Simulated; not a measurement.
**Formation energy and levels of the complex As_Al-Te_O in Al2O3 (R-3c)**

Wanted: the transition levels of a complex in Al2O3 (R-3c), from a cell of 80 host atoms with 1 Al and 1 O taken out and 1 As and 1 Te put in.

Calculated with an electronic-structure code; place-levels on PBEsol runs: charge-transition levels and formation energies with image-charge correction and potential alignment at the atomic sites; PAW set soft_1.

The experiments to compare with:

For Al2O3, alpha (corundum) (high-purity reference sample), “Multi-petahertz electron interference in Cr:Al2O3 solid-state material” (2018, pmc:5906618) quotes earlier work: band gap (optical band gap of host from absorption) 8.7 eV [literature value quoted for a high-purity sample; optical absorption edge, temperature …].

## Step 1: The starting structure

The cell holds 80 atoms: 31 Al, 1 As, 47 O and 1 Te. Cell: a = 10.278 Å, b = 10.278 Å, c = 10.278 Å, α = 55.3°, β = 55.3°, γ = 55.3°. It derives from Al2O3 (space group R-3c). Nearest the centre at fractional (0.526, 0.352, 0.449): As2 at 0.93 Å, Te49 at 0.93 Å, O18 at 2.13 Å, O47 at 2.19 Å, Al53 at 2.24 Å, O20 at 2.24 Å, O26 at 2.24 Å, Al41 at 2.47 Å.

Coordinates:

```xyz
80
Lattice="4.7733 2.7559 8.6752 -4.7733 2.7559 8.6752 0.0000 -5.5117 8.6752" Properties=species:S:1:pos:R:3 pbc="T T T"
Al    0.0000    0.0000    8.4317
As    0.0000    0.0000   11.0876
Al    0.0000    0.0000    1.9253
Al    0.0000    0.0000    4.5811
O     0.9268   -1.3779    5.4220
O     1.6567    0.1137    7.5908
O    -1.6567   -0.1137    5.4220
O     0.7299    1.4916    5.4220
O    -0.7299   -1.4916    7.5908
O    -0.9268    1.3779    7.5908
Al    0.0000   -2.7559   12.7694
Al    0.0000   -2.7559   15.4252
Al    0.0000   -2.7559    6.2629
Al    0.0000   -2.7559    8.9188
O     0.9268   -4.1338    9.7597
O     1.6567   -2.6422   11.9285
O    -1.6567   -2.8696    9.7597
O     0.7299   -1.2642    9.7597
O    -0.7299   -4.2475   11.9285
O    -0.9268   -1.3779   11.9285
Al   -2.3867    1.3779   12.7694
Al   -2.3867    1.3779   15.4252
Al   -2.3867    1.3779    6.2629
Al   -2.3867    1.3779    8.9188
O    -1.4598    0.0000    9.7597
O    -0.7299    1.4916   11.9285
O    -4.0434    1.2642    9.7597
O    -1.6567    2.8696    9.7597
O    -3.1166   -0.1137   11.9285
O    -3.3135    2.7559   11.9285
Al   -2.3867   -1.3779   17.1070
Al   -2.3867   -1.3779   19.7628
Al   -2.3867   -1.3779   10.6005
Al   -2.3867   -1.3779   13.2564
O    -1.4598   -2.7559   14.0973
O    -0.7299   -1.2642   16.2661
O    -4.0434   -1.4916   14.0973
O    -1.6567    0.1137   14.0973
O    -3.1166   -2.8696   16.2661
O    -3.3135    0.0000   16.2661
Al    2.3867    1.3779   12.7694
Al    2.3867    1.3779   15.4252
Al    2.3867    1.3779    6.2629
Al    2.3867    1.3779    8.9188
O     3.3135    0.0000    9.7597
O     4.0434    1.4916   11.9285
O     0.7299    1.2642    9.7597
O     3.1166    2.8696    9.7597
Te    1.6567   -0.1137   11.9285
O     1.4598    2.7559   11.9285
Al    2.3867   -1.3779   17.1070
Al    2.3867   -1.3779   19.7628
Al    2.3867   -1.3779   10.6005
Al    2.3867   -1.3779   13.2564
O     3.3135   -2.7559   14.0973
O     4.0434   -1.2642   16.2661
O     0.7299   -1.4916   14.0973
O     3.1166    0.1137   14.0973
O     1.6567   -2.8696   16.2661
O     1.4598    0.0000   16.2661
Al    0.0000    2.7559   17.1070
Al    0.0000    2.7559   19.7628
Al    0.0000    2.7559   10.6005
Al    0.0000    2.7559   13.2564
O     0.9268    1.3779   14.0973
O     1.6567    2.8696   16.2661
O    -1.6567    2.6422   14.0973
O     0.7299    4.2475   14.0973
O    -0.7299    1.2642   16.2661
O    -0.9268    4.1338   16.2661
Al    0.0000    0.0000   21.4446
Al    0.0000    0.0000   24.1004
Al    0.0000    0.0000   14.9382
Al    0.0000    0.0000   17.5940
O     0.9268   -1.3779   18.4349
O     1.6567    0.1137   20.6037
O    -1.6567   -0.1137   18.4349
O     0.7299    1.4916   18.4349
O    -0.7299   -1.4916   20.6037
O    -0.9268    1.3779   20.6037
```

The host's dielectric constants go in as inputs: (3.29, 3.29, 3.26) for the electrons alone, (9.66, 9.66, 11.75) with the ions, from a response run on this crystal (DFPT, PBEsol) at that run's own cell.

The cell's shortest repeat is 9.5 Å.

## Step 2: What was run first

Levels follow from differences of total energies between charge states, each relaxed by itself.

Each atom starts 0.05 Å or so off its site in a random direction. Forces are taken at one point at (¼, ¼, ¼). The cell holds 1 electron more than the neutral one, with a uniform background that keeps it neutral on the whole. The electron count is odd, so at least one spin is unpaired; this run locks the moment at 1 μB.

The sampling was tested on the host first: at the k-points planned (1x1x1 shifted 0.25 0.25 0.25) its energy lies 0.004 eV an atom from the dense-mesh value, under the bound of 0.02 eV set for this test; that bounds the host's error, not the defect's.

One of the inputs; charge, spin and start change from state to state.

File qm1_M1.relax/input.yaml:

```yaml
crystal:
  lattice:
    - [2.38665266, 1.37793456, 4.33762254]
    - [-2.38665266, 1.37793456, 4.33762254]
    - [0.0, -2.75586912, 4.33762254]
  atoms:
    - { symbol: Al, position: [0.6479532, 0.6479532, 0.6479532] }
    - { symbol: Al, position: [0.8520468, 0.8520468, 0.8520468] }
    - { symbol: Al, position: [0.1479532, 0.1479532, 0.1479532] }
    - { symbol: Al, position: [0.3520468, 0.3520468, 0.3520468] }
    - { symbol: O, position: [0.44416831, 0.05583169, 0.75] }
    - { symbol: O, position: [0.94416831, 0.25, 0.55583169] }
    - { symbol: O, position: [0.05583169, 0.75, 0.44416831] }
    - { symbol: O, position: [0.75, 0.44416831, 0.05583169] }
    - { symbol: O, position: [0.25, 0.55583169, 0.94416831] }
    - { symbol: O, position: [0.55583169, 0.94416831, 0.25] }
  supercell: [2, 2, 2]
  defects:
    - { substitution: { at: 1, symbol: As } }
    - { substitution: { at: 48, symbol: Te } }
total_charge: -1
basis:
  ecutwfc: 420
  xc_grid: 2
hamiltonian:
  xc: pbesol
  pseudopotentials: { kind: paw, paw: { folder: soft_1 }, xc_functional: pbe }
kpoints:
  mp_grid: { grid: [1, 1, 1], shift: [0.25, 0.25, 0.25] }
magnetization:
  spin_polarized: true
  initial_magnetization: 1
  spin_locking: { lock_magnetization: hard }
scf:
  occupations: { method: fixed }
  max_iter: 60
output:
  forces: true
  charged_corrections:
    epsilon: [3.29, 3.29, 3.26]
    static_epsilon: [9.66, 9.66, 11.75]
    defect_position: [0.525512, 0.35197, 0.449054]
relax:
  f_tol: 0.02
  max_steps: 80
  random_displacement: { amplitude: 0.05, seed: 1188 }
checkpoint:
  write: "../qm1_M1.relax.run"
  compress: false
  write_wavefunctions: true
  write_every: 100000
```

Run with:

```bash
$ dft run input.yaml --threads 4 --pin off --max-ram 7536MiB --backend cpu --events-out ev --progress --plain --runs-dir out
```

Defect states can disperse in a cell of this size, so the energy is taken again at a 2×2×2 shifted mesh, on the relaxed structure.

The run of this state that the levels use, under PBEsol:

File qm1_M1.point/input.yaml:

```yaml
crystal:
  checkpoint: "../qm1_M1.relax.run"
  host: checkpoint
total_charge: -1
basis:
  ecutwfc: 420
  xc_grid: 2
hamiltonian:
  xc: pbesol
  pseudopotentials: { kind: paw, paw: { folder: soft_1 }, xc_functional: pbe }
kpoints:
  mp_grid: { grid: [2, 2, 2], shift: [0.5, 0.5, 0.5] }
magnetization:
  spin_polarized: true
  initial_magnetization: 1
  spin_locking: { lock_magnetization: hard }
scf:
  occupations: { method: fermi_dirac, width: 0.01 }
  max_iter: 60
output:
  forces: true
  eigenvalues: true
  charged_corrections:
    epsilon: [3.29, 3.29, 3.26]
    static_epsilon: [9.66, 9.66, 11.75]
    defect_position: [0.525512, 0.35197, 0.449054]
  eigenstates: { localisation: true }
  populations: true
  efg: {}
  band_densities: [{ bands: [v1, v1] }, { bands: [c1, c1] }]
  write_density: true
  write_potential: true
  volumetric_format: npy
checkpoint:
  read: "../qm1_M1.relax.run"
  write: "../qm1_M1.point.run"
  compress: false
  write_wavefunctions: false
  write_every: 100000
```

Relaxations under PBEsol at one point at (¼, ¼, ¼); times on 4 threads of Arm Neoverse V1, shared host:

| charge | moment (μB) | occupations | outcome | steps | largest displacement against the far atoms (Å) | time |
| --- | --- | --- | --- | --- | --- | --- |
| −1 | 1 | fixed | converged | 15 | 0.92 | 4.8 min |
| 0 | 0 | fixed | converged | 9 | 0.71 | 83 s |
| +1 | 1 | fixed | converged | 10 | 0.58 | 3.1 min |

Single points under PBEsol at a 2×2×2 shifted mesh; times on 4 threads of Arm Neoverse V1, shared host:

| charge | moment (μB) | occupations | outcome | time |
| --- | --- | --- | --- | --- |
| −1 | 1 | fermi-dirac | converged | 2.4 min |
| 0 | 0 | fermi-dirac | converged | 71 s |
| +1 | 1 | fermi-dirac | converged | 2.5 min |

Distances (Å) from the ideal centre to the nearest atoms after relaxation with PBEsol:

| charge | moment (μB) | 1. | 2. | 3. | 4. | 5. | 6. |
| --- | --- | --- | --- | --- | --- | --- | --- |
| −1 | 1 | Te 0.75 | As 1.59 | O 2.39 | O 2.46 | Al 2.48 | O 2.56 |
| 0 | 0 | Te 0.80 | As 1.55 | O 2.34 | O 2.40 | O 2.44 | Al 2.45 |
| +1 | 1 | Te 0.95 | As 1.36 | O 2.29 | O 2.37 | O 2.41 | O 2.44 |

## Step 3: Placing the levels, PBEsol

A charged cell interacts with its images and the background, and its potential has another zero than the host's. place-levels removes the first by a point-charge model, screened by the static dielectric constant since the ions have relaxed around the charge, and the second by comparing potentials at atoms far from the defect.

The host is a run of the defect-free crystal in the same cutoffs, grids and k-points, so that basis and sampling errors cancel in part in the differences. The host is run in a cell of 10 atoms on a matching mesh. Its band edges are searched through the zone by a band path, so the gap is smaller than, or equal to, that on the mesh. Chemical potentials are energies per atom of Al (fcc), As (grey arsenic (A7)), O (O2 molecule) and Te (trigonal tellurium), run with the same functional and cutoff.

File levels.point.yaml:

```yaml
host:
  run: host.point.run
states: [qm1_M1.point.run, q0.point.run, qp1_M1.point.run]
geometry_from:
  qm1_M1.point.run: qm1_M1.relax.run
  q0.point.run: q0.relax.run
  qp1_M1.point.run: qp1_M1.relax.run
  host.point.run: host.relax.run
chemical_potentials:
  Al:
    energy: -524.554572
    dataset: <sha256 of the dataset>
  As:
    energy: -4813.029612
    dataset: "<sha256 of the dataset>"
  O:
    energy: -558.291301
    dataset: <sha256 of the dataset>
  Te:
    energy: -6901.600714
    dataset: <sha256 of the dataset>
epsilon: [3.29, 3.29, 3.26]
static_epsilon: [9.66, 9.66, 11.75]
vertical:
  - { from: qm1_M1.point.run, to: qm1_M1.point_neutral.run }
  - { from: qp1_M1.point.run, to: qp1_M1.point_neutral.run }
```

Run with:

```bash
$ dft place-levels levels.point.yaml -- --threads 4 --pin off --max-ram 7536MiB
```

Numbers of over 12 decimals in the logs are rounded to 6 here.

The log of the run:

```text
[... repeated set-up lines and file paths are left out, and long positions are rounded to six places ...]
(+1/0) 2.641 eV above the valence edge, 3.397 eV under the conduction edge
(0/-1) 4.657 eV above the valence edge, 1.382 eV under the conduction edge
formation energy of charge +1: +18.250 eV with the Fermi level at the valence edge
formation energy of charge 0: +20.892 eV with the Fermi level at the valence edge
formation energy of charge -1: +25.548 eV with the Fermi level at the valence edge
vertical -1 to 0: no energy, since no alignment is typed
  the change from vertical[0].from (qm1_M1.point.run) to vertical[0].to (qm1_M1.point_neutral.run): by its spins about the atoms it stands at 0.364 0.546 0.431, with an rms radius of about 2.3 Å (1.4 1.4 1.2 Å across the planes of the cell's vectors); [...]
vertical +1 to 0: no energy, since no alignment is typed
  the change from vertical[1].from (qp1_M1.point.run) to vertical[1].to (qp1_M1.point_neutral.run): by its spins about the atoms it stands at 0.339 0.483 0.410, with an rms radius of about 2.6 Å (1.8 1.4 1.3 Å across the planes of the cell's vectors); [...]
  edges by pbesol, gap 6.038 eV; the host is sampled to repeats of 19.09 Å
  the defect's cells are sampled to repeats of 19.09 Å, like sampling
  charge +1: -54452.2028 eV with its correction of +0.886 eV, at epsilon [9.66, 9.66, 11.75], aligned at sites: +0.6569 eV, mean over 28 atomic sites at or beyond 4.77 Å from the defect at [0.5255, 0.3520, 0.4491], with +0.000000 for the charge's moments and [...]
  charge 0: +0.000 eV for its dipole among its images, +0.000 omitted
  charge -1: -54429.8943 eV with its correction of -0.439 eV, at epsilon [9.66, 9.66, 11.75], aligned at sites: +0.6674 eV, mean over 28 atomic sites at or beyond 4.77 Å from the defect at [0.5255, 0.3520, 0.4491], with +0.000000 for the charge's moments and [...]
  of states[2] (qp1_M1.point.run): it parts from the run at its places by a charge that spreads by about 1.8 Å along one vector (1.4 Å or more is wide), by the spins about the atoms, where the cell does not tell a trapped carrier from a band state. [...]
  of states[1] (q0.point.run): its displacements don't fall off away from the defect: farther atoms stand 0.044 Å off the host's places. [...]
  of states[0] (qm1_M1.point.run): it parts from the run at its places by a charge that spreads by about 1.4 Å along one vector (1.4 Å or more is wide), by the spins about the atoms, where the cell does not tell a trapped carrier from a band state. [...]
  of vertical[0].from (qm1_M1.point.run): its displacements don't fall off away from the defect: farther atoms stand 0.041 Å off the host's places. [...]
  of vertical[0].to (qm1_M1.point_neutral.run): its displacements don't fall off away from the defect: farther atoms stand 0.041 Å off the host's places. [...]
  of vertical[1].from (qp1_M1.point.run): its displacements don't fall off away from the defect: farther atoms stand 0.041 Å off the host's places. [...]
  of vertical[1].to (qp1_M1.point_neutral.run): its displacements don't fall off away from the defect: farther atoms stand 0.041 Å off the host's places. [...]
```

Elapsed: 0.37 s, on 4 threads of Arm Neoverse V1, shared host.

Levels between the charges placed, in eV above the valence top:

|  | gap (eV) | (+1/0) | (0/−1) |
| --- | --- | --- | --- |
| PBEsol | 6.04 | 2.64 | 4.66 |

Corrections by state:

| charge | moment (μB) | image terms and alignment (eV) | band filling (eV) | ε used | over the lowest of its charge, as the program ranks them, band filling apart (eV) |
| --- | --- | --- | --- | --- | --- |
| +1 | 1.0 | 0.886 | - | principal values (9.66, 9.66, 11.75) | 0.000 |
| 0 | 0.0 | 0.000 | - | - | 0.000 |
| −1 | 1.0 | -0.439 | - | principal values (9.66, 9.66, 11.75) | 0.000 |

The charged structures listed were also run neutral, and place-levels reads from each pair, by the potential or the spins, how wide the charge is by which they differ; that can be the carrier of either run.

| charge | rms radius (Å) | spread where it is widest against the cell (Å) | wide from (Å) | reading |
| --- | --- | --- | --- | --- |
| +1 | 2.6 | 1.82 | 1.36 | wide |
| −1 | 2.3 | 1.39 | 1.36 | wide |

The neutral runs of these pairs need not share the spin of the lowest neutral state, and very wide values only mean spread over the cell.

From the program's caveats on the states, each cut to its opening words:

- charge +1 (1 μB): it parts from the run at its places by a charge that spreads by about 1.8 Å along one vector (1.4 Å or more is wide), by the spins about the atoms, where the [...]
- charge +1 (1 μB), −1 (1 μB): its displacements don't fall off away from the defect: farther atoms stand 0.041 Å off the host's places
- charge 0: its displacements don't fall off away from the defect: farther atoms stand 0.044 Å off the host's places
- charge −1 (1 μB): it parts from the run at its places by a charge that spreads by about 1.4 Å along one vector (1.4 Å or more is wide), by the spins about the atoms, where the [...]

The host's formation energy from the elements is -3.093 eV per atom; it sets how far the chemical potentials can move.

Limit set by the element alone; other compounds of these elements are not counted. Chemical potentials from the elements' reference states: Al 0.00 eV, O -5.15 eV, As 0.00 eV, Te 0.00 eV. Formation energies (Al-rich), with the Fermi level at the valence top and at the conduction bottom (gap 6.04 eV):

| charge | at valence top (eV) | at conduction bottom (eV) | correction included (eV) |
| --- | --- | --- | --- |
| +1 | 13.10 | 19.13 | 0.89 |
| 0 | 15.74 | 15.74 | 0.00 |
| −1 | 20.39 | 14.36 | -0.44 |

(Fermi level (eV), lowest formation energy (eV)): (0.00, 13.10), (0.55, 13.64), (1.10, 14.19), (1.65, 14.74), (2.19, 15.29), (2.74, 15.74), (3.30, 15.74), (3.84, 15.74), (4.39, 15.74), (4.94, 15.45), (5.49, 14.90), (6.04, 14.36)

Limit set by the element alone; other compounds of these elements are not counted. Chemical potentials from the elements' reference states: O 0.00 eV, Al -7.73 eV, As 0.00 eV, Te 0.00 eV. Formation energy by charge state (O-rich; gap 6.04 eV):

| charge | at valence top (eV) | at conduction bottom (eV) | correction included (eV) |
| --- | --- | --- | --- |
| +1 | 10.52 | 16.56 | 0.89 |
| 0 | 13.16 | 13.16 | 0.00 |
| −1 | 17.82 | 11.78 | -0.44 |

| Fermi level (eV) | lowest formation energy (eV) |
| --- | --- |
| 0.00 | 10.52 |
| 0.55 | 11.07 |
| 1.10 | 11.61 |
| 1.65 | 12.16 |
| 2.19 | 12.71 |
| 2.74 | 13.16 |
| 3.30 | 13.16 |
| 3.84 | 13.16 |
| 4.39 | 13.16 |
| 4.94 | 12.87 |
| 5.49 | 12.33 |
| 6.04 | 11.78 |

## Step 4: The same at the relaxations' own k-points

The relaxations' own energies give the levels at their sampling, for comparison.

File levels.relax_mesh.yaml:

```yaml
host:
  run: host.relax.run
states: [qm1_M1.relax.run, q0.relax.run, qp1_M1.relax.run]
chemical_potentials:
  Al:
    energy: -524.554572
    dataset: <sha256 of the dataset>
  As:
    energy: -4813.029612
    dataset: "<sha256 of the dataset>"
  O:
    energy: -558.291301
    dataset: <sha256 of the dataset>
  Te:
    energy: -6901.600714
    dataset: <sha256 of the dataset>
```

Run with:

```bash
$ dft place-levels levels.relax_mesh.yaml -- --threads 4 --pin off --max-ram 7536MiB
```

The log of the run:

```text
(+1/0) 2.572 eV above the valence edge, 3.465 eV under the conduction edge
(0/-1) 4.615 eV above the valence edge, 1.422 eV under the conduction edge
formation energy of charge +1: +18.246 eV with the Fermi level at the valence edge
formation energy of charge 0: +20.818 eV with the Fermi level at the valence edge
formation energy of charge -1: +25.433 eV with the Fermi level at the valence edge
  edges by pbesol, gap 6.036 eV; the host is sampled to repeats of 9.55 Å
[... the lines on each state left out ...]
```

Elapsed: 0.12 s, on 4 threads.

Levels between neighbouring charges, in eV above the valence top:

|  | gap (eV) | (+1/0) | (0/−1) |
| --- | --- | --- | --- |
| one point at (¼, ¼, ¼) | 6.04 | 2.57 | 4.61 |
| a 2×2×2 shifted mesh | 6.04 | 2.64 | 4.66 |

Going from one point at (¼, ¼, ¼) to a 2×2×2 shifted mesh moves the levels that carry no band-filling term by up to 0.07 eV and formation energies against the elements by up to 0.12 eV.

## Step 5: Outcome

| Property | Result |
| --- | --- |
| gap of the host | 6.04 eV (PBEsol) |
| level (plus 1/0) | 2.64 eV above the valence top |
| level (0/minus 1) | 4.66 eV above the valence top |
| lowest of the charges placed, just above the valence top (0.02 eV) | +1 |
| lowest of the charges placed, just below the conduction bottom (0.02 eV) | −1 |
| lowest formation energy at mid-gap of the charges run, Al-rich | 15.74 eV |
| lowest formation energy at mid-gap of the charges run, O-rich | 13.16 eV |

In words: Of the charges placed (−1, 0 and +1), the lowest changes at 2.64 eV (+1/0) and 4.66 eV (0/−1) above the valence top, in a gap of 6.04 eV. Charges above +1 and below −1 were not placed, so these runs say nothing of levels that involve them. States placed: +1 at 1 μB; 0 at 0 μB; −1 at 1 μB. Other spin states or structures, where not listed, weren't placed. As and Te is taken at its element; compounds, which aren't counted here, bound the chemical potentials and would shift these formation energies. Going from one point at (¼, ¼, ¼) to a 2×2×2 shifted mesh moves the levels that carry no band-filling term by up to 0.07 eV and formation energies against the elements by up to 0.12 eV. Limits: PBEsol makes the gap too small and tends to spread out bound carriers; where a gas molecule sets a chemical potential or the host's formation energy, its binding is uncorrected; spin–orbit coupling, which can matter with heavy atoms, is left out; force components of up to 0.16 eV/Å remain in a run at the final settings.

Calculation against experiment:

| quantity | measured | PBEsol |
| --- | --- | --- |
| band gap (least gap of the host; the measured gap is an optical one, which needn't be the least gap) (eV) | 8.7 | 6.04 (-2.66 eV) |

Measured values from pmc:5906618 (2018).

**Verdict.** The band gap is off by -2.66 eV: a clear miss. Local and semilocal functionals usually give gaps below the measured ones. An optical gap can lie under the band gap by the exciton's binding. Zero-point and thermal motion shift the measured gap.

[Logs are printed without paths, hosts, clocks, repeated set-up lines and the standing remarks that a program may print on its own settings, such as how far it seeks lower states.]

[Hosts, paths, dates, database ids (printed as entryN), source tags and the programs' standing remarks are cut or masked in the printed files.]

[Where a table of states has a column of steps, it counts the stored structures, which are thinned; the runs took as many ionic steps or more.]

[A defect's name tells the site on which it was built; relaxed atoms can leave that site.]

[For some hosts the program warned that the k-mesh of the response run may be too coarse for force constants and the static dielectric constant; such warnings are not shown here.]
